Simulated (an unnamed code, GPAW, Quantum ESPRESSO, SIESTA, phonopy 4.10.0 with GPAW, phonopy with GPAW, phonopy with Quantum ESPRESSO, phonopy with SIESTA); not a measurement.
# MoS2 (P6_3/mmc): zone-centre modes from displaced atoms, part 2 of 3

Wanted: relaxed cell and Γ modes of MoS2 (P6_3/mmc), from more than one program.

Quantum ESPRESSO 7.5; DFT LDA, scalar-relativistic, plane waves, JTH PAW pseudopotentials (first level; the others are named where they enter).

So far, lowest optical zone-centre mode (cm⁻¹): step 5 (force constants by phonopy, Quantum ESPRESSO LDA (own cell)) 35.3.

The database entry behind the starting cell differs from later determinations by our own check (about 0.3 % long), so it need not match the best structure at ambient conditions.

## (7) Displaced cells, GPAW LDA (own cell)

Level of this step: DFT LDA, scalar-relativistic, plane waves, GPAW PAW setups (GPAW).

File forces.py:

```python
import os
import numpy as np
from ase.io import read, write
from gpaw import GPAW, PW, FermiDirac
from glob import glob
from ase.parallel import parprint, world

def calculator(label):
    return GPAW(mode=PW(600), xc='LDA', kpts={'size': (9, 9, 2), 'gamma': True}, occupations=FermiDirac(0.01),
                convergence={'forces': 1e-4, 'density': 1e-7}, maxiter=200, txt=label + '.txt')

forces = []
for name in sorted(glob('POSCAR-*')):
    atoms = read(name, format='vasp')
    atoms.calc = calculator(name.replace('POSCAR', 'disp'))
    forces.append(atoms.get_forces())
    parprint(name, 'energy', round(atoms.get_potential_energy(), 6), 'eV  largest force', round(float(abs(forces[-1]).max()), 5), 'eV/A', flush=True)
if world.rank == 0:
    np.save('forces.npy', np.array(forces))
```

File POSCAR:

```
Mo S 
 1.0000000000000000
     3.1191014792256975    0.0000000000000000    0.0000000000000000
    -1.5595507646128488    2.7012211035573181    0.0000000000000000
     0.0000000000000000    0.0000000000000000   12.0610929000000002
 Mo  S  
   2   4
Direct
  0.3333333333333333  0.6666666666666666  0.2500000000000000
  0.6666666666666666  0.3333333333333333  0.7500000000000000
  0.3333333333333333  0.6666666666666666  0.6213024000000000
  0.6666666666666666  0.3333333333333333  0.1213024000000000
  0.3333333333333333  0.6666666666666666  0.8786976000000000
  0.6666666666666666  0.3333333333333333  0.3786976000000000
```

File displace.py:

```python
import phonopy
from phonopy.interface.calculator import read_crystal_structure, write_supercells_with_displacements

cell, info = read_crystal_structure('POSCAR', interface_mode='vasp')
ph = phonopy.Phonopy(cell, supercell_matrix=[1, 1, 1], primitive_matrix='P')
ph.generate_displacements(distance=0.02)
write_supercells_with_displacements('vasp', ph.supercell, ph.supercells_with_displacements)
ph.save('phonopy_disp.yaml')
print(len(ph.supercells_with_displacements), 'displaced supercells of', len(ph.supercell), 'atoms')
```

Launch:

```
$ python displace.py
$ mpirun -n 4 gpaw python forces.py
```

The program printed:

```text
POSCAR-001 energy -49.732966 eV  largest force 0.61197 eV/A
POSCAR-002 energy -49.735584 eV  largest force 0.35676 eV/A
POSCAR-003 energy -49.735755 eV  largest force 0.3376 eV/A
```

Worked out from the results:

* net force left over, by displaced cell: 0, 1.00e-5, 1.00e-5 eV/Å

The largest force components lie between 0.34 and 0.61 eV/Å.

## (8) Force constants by phonopy, GPAW LDA (own cell)

File phonons.py:

```python
import numpy as np
import phonopy

ph = phonopy.load('phonopy_disp.yaml', produce_fc=False, is_nac=False)
f = np.load('forces.npy')
ph.forces = f - f.mean(axis=1, keepdims=True)
ph.produce_force_constants()
ph.symmetrize_force_constants()
ph.run_qpoints([[0, 0, 0]])
print('THz', np.round(ph.qpoints.frequencies[0], 3))
ph.set_irreps([0, 0, 0], degeneracy_tolerance=0.05)
ph.show_irreps()
```

Launch:

```
$ python phonons.py
```

The program printed:

```text
THz [-0.    -0.     0.     1.064  1.064  1.681  8.603  8.603  8.681  8.681
 11.636 11.636 11.649 11.649 12.252 12.386 14.104 14.226]

-------------------------------
  Irreducible representations
-------------------------------
q-point: [0. 0. 0.]
Point group: 6/mmm
Point group at q-point: 6/mmm

Original rotation matrices:

     1         2         3         4         5         6
 --------  --------  --------  --------  --------  --------
  1  0  0  -1  0  0   1 -1  0  -1  1  0   0 -1  0   0  1  0
  0  1  0   0 -1  0   1  0  0  -1  0  0   1 -1  0  -1  1  0
  0  0  1   0  0 -1   0  0  1   0  0 -1   0  0  1   0  0 -1

     7         8         9        10        11        12
 --------  --------  --------  --------  --------  --------
 -1  0  0   1  0  0  -1  1  0   1 -1  0   0  1  0   0 -1  0
  0 -1  0   0  1  0  -1  0  0   1  0  0  -1  1  0   1 -1  0
  0  0  1   0  0 -1   0  0  1   0  0 -1   0  0  1   0  0 -1

    13        14        15        16        17        18
 --------  --------  --------  --------  --------  --------
  0 -1  0   0  1  0  -1  0  0   1  0  0  -1  1  0   1 -1  0
 -1  0  0   1  0  0  -1  1  0   1 -1  0   0  1  0   0 -1  0
  0  0 -1   0  0  1   0  0 -1   0  0  1   0  0 -1   0  0  1

    19        20        21        22        23        24
 --------  --------  --------  --------  --------  --------
  0  1  0   0 -1  0   1  0  0  -1  0  0   1 -1  0  -1  1  0
  1  0  0  -1  0  0   1 -1  0  -1  1  0   0 -1  0   0  1  0
  0  0 -1   0  0  1   0  0 -1   0  0  1   0  0 -1   0  0  1

Transformation matrix:

 1.000  0.000  0.000
 0.000  1.000  0.000
 0.000  0.000  1.000

Rotation matrices after transformation matrix:

     E         i        C6        S3        C3        S6
 --------  --------  --------  --------  --------  --------
  1  0  0  -1  0  0   1 -1  0  -1  1  0   0 -1  0   0  1  0
  0  1  0   0 -1  0   1  0  0  -1  0  0   1 -1  0  -1  1  0
  0  0  1   0  0 -1   0  0  1   0  0 -1   0  0  1   0  0 -1

    C2        sgh       C3        S6        C6        S3
 --------  --------  --------  --------  --------  --------
 -1  0  0   1  0  0  -1  1  0   1 -1  0   0  1  0   0 -1  0
  0 -1  0   0  1  0  -1  0  0   1  0  0  -1  1  0   1 -1  0
  0  0  1   0  0 -1   0  0  1   0  0 -1   0  0  1   0  0 -1

   C2''       sgv       C2'       sgd      C2''       sgv
 --------  --------  --------  --------  --------  --------
  0 -1  0   0  1  0  -1  0  0   1  0  0  -1  1  0   1 -1  0
 -1  0  0   1  0  0  -1  1  0   1 -1  0   0  1  0   0 -1  0
  0  0 -1   0  0  1   0  0 -1   0  0  1   0  0 -1   0  0  1

    C2'       sgd      C2''       sgv       C2'       sgd
 --------  --------  --------  --------  --------  --------
  0  1  0   0 -1  0   1  0  0  -1  0  0   1 -1  0  -1  1  0
  1  0  0  -1  0  0   1 -1  0  -1  1  0   0 -1  0   0  1  0
  0  0 -1   0  0  1   0  0 -1   0  0  1   0  0 -1   0  0  1

Character table:

  1 (  -0.000): Not found. Try adjusting tolerance value in IRREPS.
    ( 3,   0.0) ( 3, 180.0) ( 2,   0.0) ( 2, 180.0) ( 0,   0.0) ( 0,   0.0)
    ( 1, 180.0) ( 1,   0.0) ( 0,   0.0) ( 0,   0.0) ( 2,   0.0) ( 2, 180.0)
    ( 1, 180.0) ( 1,   0.0) ( 1, 180.0) ( 1,   0.0) ( 1, 180.0) ( 1,   0.0)
    ( 1, 180.0) ( 1,   0.0) ( 1, 180.0) ( 1,   0.0) ( 1, 180.0) ( 1,   0.0)

  4 (   1.064): E2g
    ( 2,   0.0) ( 2,   0.0) ( 1, 180.0) ( 1, 180.0) ( 1, 180.0) ( 1, 180.0)
    ( 2,   0.0) ( 2,   0.0) ( 1, 180.0) ( 1, 180.0) ( 1, 180.0) ( 1, 180.0)
    ( 0,   0.0) ( 0,   0.0) ( 0,   0.0) ( 0,   0.0) ( 0,   0.0) ( 0,   0.0)
    ( 0,   0.0) ( 0,   0.0) ( 0,   0.0) ( 0,   0.0) ( 0,   0.0) ( 0,   0.0)

  6 (   1.681): B1g
    ( 1,   0.0) ( 1,   0.0) ( 1, 180.0) ( 1, 180.0) ( 1,   0.0) ( 1,   0.0)
    ( 1, 180.0) ( 1, 180.0) ( 1,   0.0) ( 1,   0.0) ( 1, 180.0) ( 1, 180.0)
    ( 1, 180.0) ( 1, 180.0) ( 1,   0.0) ( 1,   0.0) ( 1, 180.0) ( 1, 180.0)
    ( 1,   0.0) ( 1,   0.0) ( 1, 180.0) ( 1, 180.0) ( 1,   0.0) ( 1,   0.0)

  7 (   8.603): E2u
    ( 2,   0.0) ( 2, 180.0) ( 1, 180.0) ( 1,   0.0) ( 1, 180.0) ( 1,   0.0)
    ( 2,   0.0) ( 2, 180.0) ( 1, 180.0) ( 1,   0.0) ( 1, 180.0) ( 1,   0.0)
    ( 0,   0.0) ( 0,   0.0) ( 0,   0.0) ( 0,   0.0) ( 0,   0.0) ( 0,   0.0)
    ( 0,   0.0) ( 0,   0.0) ( 0,   0.0) ( 0,   0.0) ( 0,   0.0) ( 0,   0.0)

  9 (   8.681): E1g
[...]
11 (  11.636): Not found. Try adjusting tolerance value in IRREPS.
[...]
15 (  12.252): B2u
[...]
16 (  12.386): A1g
[...]
17 (  14.104): A2u
    ( 1,   0.0) ( 1, 180.0) ( 1,   0.0) ( 1, 180.0) ( 1,   0.0) ( 1, 180.0)
    ( 1,   0.0) ( 1, 180.0) ( 1,   0.0) ( 1, 180.0) ( 1,   0.0) ( 1, 180.0)
    ( 1, 180.0) ( 1,   0.0) ( 1, 180.0) ( 1,   0.0) ( 1, 180.0) ( 1,   0.0)
    ( 1, 180.0) ( 1,   0.0) ( 1, 180.0) ( 1,   0.0) ( 1, 180.0) ( 1,   0.0)

 18 (  14.226): B1g
    ( 1,   0.0) ( 1,   0.0) ( 1, 180.0) ( 1, 180.0) ( 1,   0.0) ( 1,   0.0)
    ( 1, 180.0) ( 1, 180.0) ( 1,   0.0) ( 1,   0.0) ( 1, 180.0) ( 1, 180.0)
    ( 1, 180.0) ( 1, 180.0) ( 1,   0.0) ( 1,   0.0) ( 1, 180.0) ( 1, 180.0)
    ( 1,   0.0) ( 1,   0.0) ( 1, 180.0) ( 1, 180.0) ( 1,   0.0) ( 1,   0.0)
```

Worked out from the results:

```
highest optical zone-centre mode (no LO-TO term) : 474.5 cm⁻¹
lowest optical zone-centre mode                  : 35.5 cm⁻¹
```

No LO-TO term; unit eigenvectors of the mass-weighted matrix. The modes at Γ (shares of kinetic energy by element, %):

| mode | frequency (cm⁻¹) | Mo % | S % |
| --- | --- | --- | --- |
| 1 | 0.0 | 60 | 40 |
| 2 | 0.0 | 60 | 40 |
| 3 | 0.0 | 60 | 40 |
| 4 | 35.5 | 60 | 40 |
| 5 | 35.5 | 60 | 40 |
| 6 | 56.1 | 61 | 39 |
| 7 | 286.9 | 0 | 100 |
| 8 | 286.9 | 0 | 100 |
| 9 | 289.6 | 0 | 100 |
| 10 | 289.6 | 0 | 100 |
| 11 | 388.1 | 40 | 60 |
| 12 | 388.1 | 40 | 60 |
| 13 | 388.6 | 40 | 60 |
| 14 | 388.6 | 40 | 60 |
| 15 | 408.7 | 0 | 100 |
| 16 | 413.1 | 0 | 100 |
| 17 | 470.4 | 40 | 60 |
| 18 | 474.5 | 39 | 61 |

The highest optical mode goes from 475.3 cm⁻¹ in the first level to 474.5 cm⁻¹, in a cell 0.3 % smaller.

## (9) Side by side: Quantum ESPRESSO LDA JTH PAW 40 (own cell) and GPAW LDA 600 (own cell)

Modes are matched by rank at each shared wavevector, so modes of unlike symmetry can be paired where their order differs.

Numbers from this step:

```
root-mean-square difference : 0.95 cm⁻¹
largest difference          : 1.32 cm⁻¹
```

The 12 of 15 modes that differ most. Frequencies side by side:

| q (reciprocal lattice) | mode | Quantum ESPRESSO LDA JTH PAW 40 (own cell) (cm⁻¹) | GPAW LDA 600 (own cell) (cm⁻¹) |
| --- | --- | --- | --- |
| 0 0 0 | 7 | 288.3 | 286.9 |
| 0 0 0 | 8 | 288.3 | 286.9 |
| 0 0 0 | 9 | 290.9 | 289.6 |
| 0 0 0 | 10 | 290.9 | 289.6 |
| 0 0 0 | 11 | 389.2 | 388.1 |
| 0 0 0 | 12 | 389.2 | 388.1 |
| 0 0 0 | 13 | 389.6 | 388.6 |
| 0 0 0 | 14 | 389.6 | 388.6 |
| 0 0 0 | 15 | 409.3 | 408.7 |
| 0 0 0 | 16 | 413.7 | 413.1 |
| 0 0 0 | 17 | 471.4 | 470.4 |
| 0 0 0 | 18 | 475.3 | 474.5 |

The largest difference on the solved modes is 1.32 cm⁻¹, 0.28 % of the first level's highest frequency.

## (10) Relaxing the cell, SIESTA LDA DZP

A level has its own equilibrium cell, which is sought here; levels that aren't relaxed below take the first one's cell. Strictly confined atomic orbitals (DZP) keep the basis small; forces then carry an error of the basis and a ripple from the real-space grid.

This step: DFT LDA, numerical atomic orbitals (DZP), PseudoDojo norm-conserving pseudopotentials converted to PSML (SIESTA 5.4.2).

File relax.py:

```python
import os
import numpy as np
from ase.io import read, write
from ase.units import Rydberg
from ase.calculators.siesta import Siesta
from ase.calculators.siesta.parameters import Species
from ase.constraints import FixSymmetry
from ase.optimize import BFGS
from ase.filters import FrechetCellFilter

def calculator(label):
    return Siesta(label='siesta', directory=label, command='mpirun -n 4 siesta < PREFIX.fdf > PREFIX.out', xc='PW92', basis_set='DZP',
                  energy_shift=0.005 * Rydberg, mesh_cutoff=800 * Rydberg, spin='non-polarized', pseudo_path=os.path.abspath('pseudo'), symlink_pseudos=True,
                  species=[Species(symbol=e, basis_set='DZP', pseudopotential=e + '.psml') for e in ['Mo', 'S']],
                  fdf_arguments={'kgrid.MonkhorstPack': ['9 0 0 0.0', '0 9 0 0.0', '0 0 2 0.0'], 'SCF.DM.Tolerance': 1e-6, 'MaxSCFIterations': 200, 'SCF.MustConverge': True,
                                 'ElectronicTemperature': '0.01 eV', 'SCF.Mixer.Weight': 0.2, 'SCF.Mixer.History': 8, 'Diag.ParallelOverK': True,
                                 'Grid.CellSampling': ['0.5 0.5 0.0', '0.5 0.0 0.5', '0.0 0.5 0.5']})

atoms = read('POSCAR')
atoms.set_constraint(FixSymmetry(atoms, symprec=1e-3))
atoms.calc = calculator('relax')
opt = BFGS(FrechetCellFilter(atoms), trajectory='relax.traj')
if not opt.run(fmax=0.002, steps=80):
    raise RuntimeError('relaxation not converged')
print('cell', atoms.cell.cellpar().round(4), 'volume per atom', round(atoms.get_volume() / len(atoms), 4))
```

File POSCAR:

```
Mo S 
 1.0000000000000000
     3.1225956988752914    0.0000000000000000    0.0000000000000000
    -1.5612978744376460    2.7042471865402695    0.0000000000000000
     0.0000000000000000    0.0000000000000000   12.0661982999999982
 Mo  S  
   2   4
Direct
  0.3333333333333333  0.6666666666666666  0.2500000000000000
  0.6666666666666666  0.3333333333333333  0.7500000000000000
  0.3333333333333333  0.6666666666666666  0.6212173999999999
  0.6666666666666666  0.3333333333333333  0.1212174000000000
  0.3333333333333333  0.6666666666666666  0.8787826000000000
  0.6666666666666666  0.3333333333333333  0.3787826000000000
```

Launch:

```
$ python relax.py
```

The program printed:

```text
[clock times left out]
Step          Energy          fmax
BFGS:    0    -5037.111211        0.420828
BFGS:    1    -5037.121792        0.259308
BFGS:    2    -5037.128463        0.122045
[...]
BFGS:   12    -5037.137919        0.002835
BFGS:   13    -5037.137921        0.000237
cell [  3.1351   3.1351  11.839   90.      90.     120.    ] volume per atom 16.7953
```

Relaxation path:

| step | energy less that of the first step (eV) | largest force (eV/Å) | volume (Å³) |
| --- | --- | --- | --- |
| 1 | 0.0000 | 0.4208 | 101.89 |
| 2 | -0.0106 | 0.2591 | 102.08 |
| 3 | -0.0173 | 0.0127 | 102.39 |
| 4 | -0.0176 | 0.0025 | 102.40 |
| 5 | -0.0207 | 0.0535 | 102.41 |
| 6 | -0.0223 | 0.0400 | 102.32 |
| 7 | -0.0233 | 0.0076 | 102.15 |
| 8 | -0.0238 | 0.0409 | 101.99 |
| 9 | -0.0244 | 0.0716 | 101.73 |
| 10 | -0.0255 | 0.0861 | 101.29 |
| 11 | -0.0263 | 0.0612 | 100.85 |
| 12 | -0.0267 | 0.0204 | 100.71 |
| 13 | -0.0267 | 0.0017 | 100.75 |
| 14 | -0.0267 | 0.0006 | 100.77 |

| conventional cell, symmetrised | before | after | change |
| --- | --- | --- | --- |
| a (Å) | 3.123 | 3.135 | +0.4 % |
| b (Å) | 3.123 | 3.135 | +0.4 % |
| c (Å) | 12.066 | 11.839 | -1.9 % |
| volume (Å³/atom) | 16.98 | 16.80 | -1.1 % |

The atoms that moved most (Å, as changes of fractional coordinates times the final cell):

| atom | dx | dy | dz | length |
| --- | --- | --- | --- | --- |
| S3 | 0.000 | 0.000 | -0.043 | 0.043 |
| S5 | 0.000 | 0.000 | 0.043 | 0.043 |
| S6 | 0.000 | 0.000 | 0.043 | 0.043 |
| S4 | 0.000 | 0.000 | -0.043 | 0.043 |

The relaxed structure:

```cif
data_structure
_symmetry_space_group_name_H-M 'P 1'
_symmetry_Int_Tables_number 1
_cell_length_a 3.1351
_cell_length_b 3.1351
_cell_length_c 11.8390
_cell_angle_alpha 90.000
_cell_angle_beta 90.000
_cell_angle_gamma 120.000
_cell_volume 100.77
loop_
_atom_site_label
_atom_site_type_symbol
_atom_site_fract_x
_atom_site_fract_y
_atom_site_fract_z
_atom_site_occupancy
Mo1 Mo 0.33333 0.66667 0.25000 1
Mo2 Mo 0.66667 0.33333 0.75000 1
S3 S 0.33333 0.66667 0.61760 1
S4 S 0.66667 0.33333 0.11760 1
S5 S 0.33333 0.66667 0.88240 1
S6 S 0.66667 0.33333 0.38240 1
```

Numbers from this step:

```yaml
volume_per_atom: 16.80 Å³
```

Its volume is 1.1 % below that of the first level.

## (11) Forces on displaced atoms, SIESTA LDA DZP (own cell)

File forces.py:

```python
import os
import numpy as np
from ase.io import read, write
from ase.units import Rydberg
from ase.calculators.siesta import Siesta
from ase.calculators.siesta.parameters import Species
from glob import glob

def calculator(label):
    return Siesta(label='siesta', directory=label, command='mpirun -n 4 siesta < PREFIX.fdf > PREFIX.out', xc='PW92', basis_set='DZP',
                  energy_shift=0.005 * Rydberg, mesh_cutoff=800 * Rydberg, spin='non-polarized', pseudo_path=os.path.abspath('pseudo'), symlink_pseudos=True,
                  species=[Species(symbol=e, basis_set='DZP', pseudopotential=e + '.psml') for e in ['Mo', 'S']],
                  fdf_arguments={'kgrid.MonkhorstPack': ['9 0 0 0.0', '0 9 0 0.0', '0 0 2 0.0'], 'SCF.DM.Tolerance': 1e-6, 'MaxSCFIterations': 200, 'SCF.MustConverge': True,
                                 'ElectronicTemperature': '0.01 eV', 'SCF.Mixer.Weight': 0.2, 'SCF.Mixer.History': 8, 'Diag.ParallelOverK': True,
                                 'Grid.CellSampling': ['0.5 0.5 0.0', '0.5 0.0 0.5', '0.0 0.5 0.5']})

forces = []
for name in sorted(glob('POSCAR-*')):
    atoms = read(name, format='vasp')
    atoms.calc = calculator(name.replace('POSCAR', 'disp'))
    forces.append(atoms.get_forces())
    print(name, 'energy', round(atoms.get_potential_energy(), 6), 'eV  largest force', round(float(abs(forces[-1]).max()), 5), 'eV/A', flush=True)
np.save('forces.npy', np.array(forces))
```

File POSCAR:

```
Mo S 
 1.0000000000000000
     3.1350650889622167    0.0000000000000000    0.0000000000000000
    -1.5675325194811078    2.7150460239927581    0.0000000000000000
     0.0000000000000000    0.0000000000000000   11.8389722999999965
 Mo  S  
   2   4
Direct
  0.3333333333333333  0.6666666666666666  0.2500000000000000
  0.6666666666666666  0.3333333333333333  0.7500000000000001
  0.3333333333333333  0.6666666666666666  0.6176039000000000
  0.6666666666666666  0.3333333333333333  0.1176039000000000
  0.3333333333333333  0.6666666666666666  0.8823961000000000
  0.6666666666666666  0.3333333333333333  0.3823961000000000
```

displace.py is that of step 7.

Launch:

```
$ python displace.py
$ python forces.py
```

The program printed:

```text
POSCAR-001 energy -5037.131779 eV  largest force 0.6072 eV/A
POSCAR-002 energy -5037.134359 eV  largest force 0.35731 eV/A
POSCAR-003 energy -5037.134448 eV  largest force 0.34265 eV/A
```

Worked out from the results:

```yaml
net_force_left_over_by_displaced_cell: 9.70e-4, 6.40e-4, 6.40e-4 eV/Å
```

The largest force components lie between 0.34 and 0.61 eV/Å.

(Part 2 of 3 ends here.)

[Host names and launcher messages were left out of these logs when they were recorded.]

[Logs are printed without paths, hosts, clocks, repeated set-up lines and the standing remarks that a program may print on its own settings, such as how far it seeks lower states.]

[Hosts, paths, dates, database ids (printed as entryN), source tags and the programs' standing remarks are cut or masked in the printed files.]
